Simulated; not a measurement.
# H_i (bond centre, by F) (0) in a 54-atom cell of LiF (Fm-3m), part 2 of 2

Wanted: the geometry of H_i (bond centre, by F) at charge 0 in LiF (Fm-3m), and the states that it brings. We take a cell of 54 host atoms with 1 H put in.

Plane-wave PAW DFT, PBEsol; relaxation and single points of a defect supercell.

So far: The structure; Relaxation, PBEsol.

## Step 3: Levels and charges at this geometry

Level of this step: plane-wave PAW DFT, PBEsol; single point of a neutral defect supercell on the structure relaxed with PBEsol; PAW set soft_1.

The relaxed structure is kept and the sampling changed to a 2×2×2 shifted mesh. This run also reports how far each state near the gap is spread, and the spin density at the nuclei.

The sampling is now a 2×2×2 shifted mesh.

q0_M1.point/input.yaml reads:

```yaml
crystal:
  checkpoint: "../q0_M1.relax.run"
  host: checkpoint
basis:
  ecutwfc: 420
  xc_grid: 2
hamiltonian:
  xc: pbesol
  pseudopotentials: { kind: paw, paw: { folder: soft_1 }, xc_functional: pbe }
kpoints:
  mp_grid: { grid: [2, 2, 2], shift: [0.5, 0.5, 0.5] }
magnetization:
  spin_polarized: true
  initial_magnetization: 1
  spin_locking: { lock_magnetization: hard }
scf:
  occupations: { method: fermi_dirac, width: 0.01 }
  max_iter: 80
output:
  forces: true
  eigenvalues: true
  charged_corrections:
    epsilon: 2.09
    static_epsilon: 9.46
    defect_position: [0.416667, 0.583333, 0.583333]
  eigenstates: { localisation: true }
  populations: true
  efg: {}
checkpoint:
  read: "../q0_M1.relax.run"
  write: "../q0_M1.point.run"
  compress: false
  write_wavefunctions: false
  write_every: 100000
```

On the command line:

```
$ dft run input.yaml --threads 4 --pin off --max-ram 7536MiB --backend cpu --events-out ev --progress --plain --runs-dir out
```

Numbers of over 12 decimals in the logs are rounded to 6 here.

Log:

```text
[...]
crystal.checkpoint: the structure is that of <dir>, a `relax` run, at its step 13: its result, under pbesol at a charge of 0 e; 55 atoms read, 0 with a starting moment; crystal.structure_sha256 for this input is
[...]
Crystal: 55 atoms, lattice volume = 434.138 Å³
Basis set: ecut = 420 eV, 8441 PW (Γ), exchange–correlation on 120×120×120 points (8 copies of the dense FFT grid, shifted against one another)
Bands: 191, of which v1, the nominal top of the filled ones, is band 136 counted from 1 (135 counted from 0)
Symmetry: 1 space group operations
[...]
k-points: 4 of 8 (time reversal used)
[...]
Stability of the state it starts from, as read at its close in the collinear treatment: not read negative (Ritz values of 1 − χ₀K, real part plus size of imaginary part, from 0.94 to 1.0, by its mixing steps under no symmetry); [...]
Starting moments: Σ|m| = 1 μB on 55 of 55 sites; this step starts from the density that it was given
[...]
iter 1 solved again at ethr=9.13e-7 eV; its pass at ethr=3.10e-3 eV (dr2=2.47e-3 eV) is discarded
[...]
SCF iter   6: F=-27189.135707 eV  HF=-27189.135707 eV  |F-HF|=1.91e-8  |Δ(HF+E_count)|=   4.73e-8  Δρ=1.95e-6 (↑1.95e-6 ↓1.75e-6)  dr2=3.36e-8  dr2_m=5.84e-10  M=1.000 μB ∫|m|=1.042 μB  ethr=3.69e-11  ⟨swp⟩=1.1  Hψ=3612  notcnv=0
SCF 1 converged in 6 iterations: F = -27189.135707 eV  dr2 = 3.36e-8
[...]
SCF converged after 6 iterations
[...]
Magnetization: 1.0000 μB (136.0000 up, 135.0000 down)
Absolute magnetization: 1.0418 μB (∫|ρ↑−ρ↓|, with the PAW one-centre terms)
[...]
Per-site moments (μB) at R_I (Å): [(-2.366088473996966e-6, 0.825122), (1.8291347172679996e-5, 0.822768), (-2.3572433321801047e-6, 0.824990), [... 52 left out ...]
Free energy (F): -27189.135707 eV
[...]
Internal energy: -27189.135707 eV  (E = F + TS)
E sigma→0 (E₀):  -27189.135707 eV
Fermi energy:    5.926259 (↑ 7.654837, ↓ 4.031130) eV
[...]
--- Forces (eV/Å), atoms counted from 1 ---
  atom   1  Li     0.00121229    -0.00093502    -0.00077158
  atom   2  F     -0.00048703     0.00211640     0.00292684
  [... 9 atoms left out ...]
  atom  12  F     -0.00006515    -0.00191920    -0.00218856
  [... 3 atoms left out ...]
  atom  16  F     -0.00048709    -0.00205022    -0.00162062
  [... 11 atoms left out ...]
  atom  28  F      0.00174176    -0.00478721    -0.00419652
  atom  29  Li     0.00236082     0.00094841     0.00667734
  [... 3 atoms left out ...]
  atom  33  Li     0.00311310     0.00605430     0.00036308
  atom  34  F      0.01979022    -0.02613937     0.01921227
  atom  35  Li    -0.01378863     0.00925609     0.00865255
  [... 11 atoms left out ...]
  atom  47  Li     0.00592533    -0.01381569     0.00890869
  [... 3 atoms left out ...]
  atom  51  Li     0.00556700     0.00937395    -0.01304453
  [... 3 atoms left out ...]
  atom  55  H     -0.00714493    -0.00871144    -0.01190529
  max |Σ_I F_I| component: 1.84e-5 eV/Å
--- PAW observables at the nuclei: V_zz in 10²¹ V/m², potentials from the cell's mean, atoms counted from 1 ---
  [... 22 lines on atoms farther from the defect left out ...]
  atom  12  F  V_zz =    +0.218809   η = 0.2627   by run symmetry: allowed
            electrostatic potential = -734.708619 V   contact ρ = 3114.868817 e/Å³   contact ρ_s (e/Å³): all electrons -0.001421, valence -0.001490
  [... 6 lines on atoms farther from the defect left out ...]
  atom  16  F  V_zz =    +0.217567   η = 0.2581   by run symmetry: allowed
[...]
atom  28  F  V_zz =    +0.421882   η = 0.0147   by run symmetry: allowed
[...]
atom  29  Li V_zz =    -0.037029   η = 0.1504   by run symmetry: allowed
[...]
atom  33  Li V_zz =    -0.037027   η = 0.1510   by run symmetry: allowed
[...]
atom  34  F  V_zz =    +0.446918   η = 0.0227   by run symmetry: allowed
[...]
atom  35  Li V_zz =    +0.002701   η = 0.1623   by run symmetry: allowed
[...]
atom  47  Li V_zz =    +0.002768   η = 0.1619   by run symmetry: allowed
[...]
atom  51  Li V_zz =    +0.002837   η = 0.0922   by run symmetry: allowed
[...]
atom  55  H  V_zz =    -0.003935   η = 0.4700   by run symmetry: allowed
[...]
--- Band table (eV; the first three rows and the last of 8) ---
[...]
[... further k-points left out ...]
--- Löwdin populations: 55 sites ---
  site symbol       q [e]    m [muB]
     0     Li      2.2202     0.0001
     1      F      7.7192    -0.0000
  [... 9 atoms left out ...]
    11      F      7.7191     0.0002
  [... 3 atoms left out ...]
    15      F      7.7191     0.0002
  [... 11 atoms left out ...]
    27      F      7.6910     0.0617
    28     Li      2.2212     0.0006
  [... 3 atoms left out ...]
    32     Li      2.2212     0.0006
    33      F      7.6906     0.0622
    34     Li      2.2242     0.0089
  [... 11 atoms left out ...]
    46     Li      2.2242     0.0090
  [... 3 atoms left out ...]
    50     Li      2.2241     0.0090
  [... 3 atoms left out ...]
    54      H      1.1095     0.6912
  spilling = 0.005918 (of n_electrons = 271.000000)
```

Run time: 57 s. Hardware: 4 threads of Arm Neoverse V1, shared host; peak memory 1.9 GiB; 3.5 min of CPU time.

The column dr2 measures how far the density is from self-consistency, as an energy; F and HF (Harris–Foulkes) agree once it is small.

Under PBEsol at a 2×2×2 shifted mesh the largest force component on this structure is 0.03 eV/Å.

States next to the filling edge at the first k-point, on the run's own zero (eigenstates.tsv). The participation number counts the atoms that a state is spread over, of 55; bands count from 0.

| spin | band | energy (eV) | occupation | participation | largest share on | share |
| --- | --- | --- | --- | --- | --- | --- |
| down | 129 | 0.876 | 1.00 | 24.4 | F28 | 0.07 |
| down | 130 | 0.889 | 1.00 | 19.5 | F20 | 0.08 |
| down | 131 | 0.928 | 1.00 | 25.2 | F28 | 0.07 |
| down | 132 | 0.929 | 1.00 | 25.1 | F28 | 0.07 |
| down | 133 | 1.056 | 1.00 | 15.9 | F34 | 0.12 |
| down | 134 | 1.057 | 1.00 | 15.6 | F46 | 0.14 |
| down | 135 | 6.997 | 0.00 | 3.4 | H55 | 0.52 |
| down | 136 | 10.486 | 0.00 | 50.7 | Li19 | 0.03 |
| down | 137 | 11.414 | 0.00 | 51.7 | F28 | 0.03 |
| down | 138 | 11.748 | 0.00 | 47.5 | F42 | 0.03 |
| down | 139 | 11.790 | 0.00 | 43.8 | F34 | 0.04 |
| up | 130 | 0.873 | 1.00 | 20.9 | F20 | 0.08 |
| up | 131 | 0.907 | 1.00 | 26.7 | F26 | 0.07 |
| up | 132 | 0.907 | 1.00 | 26.5 | F10 | 0.07 |
| up | 133 | 1.011 | 1.00 | 24.6 | F20 | 0.08 |
| up | 134 | 1.012 | 1.00 | 24.3 | F8 | 0.07 |
| up | 135 | 4.785 | 1.00 | 3.6 | H55 | 0.49 |
| up | 136 | 10.454 | 0.00 | 51.3 | Li19 | 0.03 |
| up | 137 | 11.394 | 0.00 | 51.8 | F28 | 0.03 |
| up | 138 | 11.725 | 0.00 | 48.3 | Li1 | 0.03 |
| up | 139 | 11.766 | 0.00 | 43.2 | F34 | 0.04 |
| up | 140 | 11.767 | 0.00 | 43.2 | F46 | 0.04 |

Under PBEsol at the first k-point of a 2×2×2 shifted mesh, the highest filled state is spin up, spread over 4 of 55 atoms, and the lowest empty one, 2.21 eV above it, is spin down, spread over 3 of 55 atoms.

Löwdin populations of the atoms near the centre, and their excess over far atoms of the same element, which can also hold differences between inequivalent host sites (the log counts sites from 0):

```csv
atom,distance from the centre (Å),electrons,excess
Li35,1.06,2.224,0.003
F28,1.11,7.691,-0.029
H55,1.40,1.110,-
F16,2.25,7.719,0.000
F12,2.26,7.719,0.000
Li33,2.27,2.221,0.000
Li29,2.27,2.221,0.000
Li51,2.31,2.224,0.003
```

The largest moments in the atoms' spheres: H55 0.52, F46 0.07, F34 0.07, F30 0.07, F28 0.07, Li51 0.01 μB.

Contact couplings A = (2/3) μ0 ge μB gN μN ρs / (2S h), for each element's most abundant magnetic isotope:

```csv
atom,isotope,distance from the centre (Å),contact spin density (e/Å³),A (MHz)
H55,1H,1.40,1.97,1302.1
F46,19F,3.15,0.974,607.0
F34,19F,2.36,0.970,604.7
F30,19F,2.36,0.966,602.5
F28,19F,1.11,0.956,596.3
Li51,7Li,2.31,0.0513,13.2
Li47,7Li,2.31,0.0512,13.2
Li53,7Li,3.08,0.0507,13.1
Li35,7Li,1.06,0.0507,13.1
F4,19F,4.12,0.0176,11.0
```

From the caveats of place-levels on the PBEsol run of this state at a 2×2×2 shifted mesh, each cut to its opening words:

- charge 0 (1 μB): its alignment with the host at atomic sites is doubtful: the cell is too small to show whether the defect's potential has decayed: take a larger one

## Step 4: Outcome

```yaml
charge: 0
total_moment: 1.00 μB, locked in the input
energy_gained_in_the_first_finished_relaxation_of_this_state_as_set_up: 5.55 eV, from the start as set up
largest_displacement_from_the_places_given_at_the_start: 1.39 Å
neighbours_of_h55: Li 1.84, Li 1.84, Li 1.84, Li 1.84, F 1.90, F 1.90, F 1.90, F 1.90 Å
highest_filled_state_at_the_first_k_point: spin up, spread over 4 of 55 atoms
lowest_empty_state_at_the_first_k_point: 2.21 eV above it, spin down, spread over 3 of 55 atoms
largest_moment_in_an_atom_s_sphere: 0.52 μB on H55
largest_contact_hyperfine_coupling: 1302 MHz (1H, H55)
```

**Reading.** At charge 0 the cell relaxes by 5.55 eV from its start (a figure that depends in part on that start) in its first finished relaxation; after the last one (PBEsol) atoms stand up to 1.39 Å from the places given at the start; at the first k-point the highest filled state is spread over 4 of 55 atoms and the lowest empty one lies 2.21 eV above it. place-levels (PBEsol) holds charge 0 at 1 μB, and puts (+1/0) at 5.99 eV (no change of the lowest state) and (0/−1) at 5.42 eV (no change of the lowest state) above the valence top, with a gap of 9.06 eV. The energy fell by 5.545 eV from the randomly displaced start; against the sites as typed, H55 ends farthest off, by 1.39 Å, once the mean shift is taken out. H55 ends 1.40 Å from where it was put, so the defect's name tells the start alone. Limits: the images are only 8.5 Å apart; PBEsol makes the gap too small and tends to spread out bound carriers.

[Logs are printed without paths, hosts, clocks, repeated set-up lines and the standing remarks that a program may print on its own settings, such as how far it seeks lower states.]

[Hosts, paths, dates, database ids (printed as entryN), source tags and the programs' standing remarks are cut or masked in the printed files.]

[A defect's name tells the site on which it was built; relaxed atoms can leave that site.]

[For some hosts the program warned that the k-mesh of the response run may be too coarse for force constants and the static dielectric constant; such warnings are not shown here.]
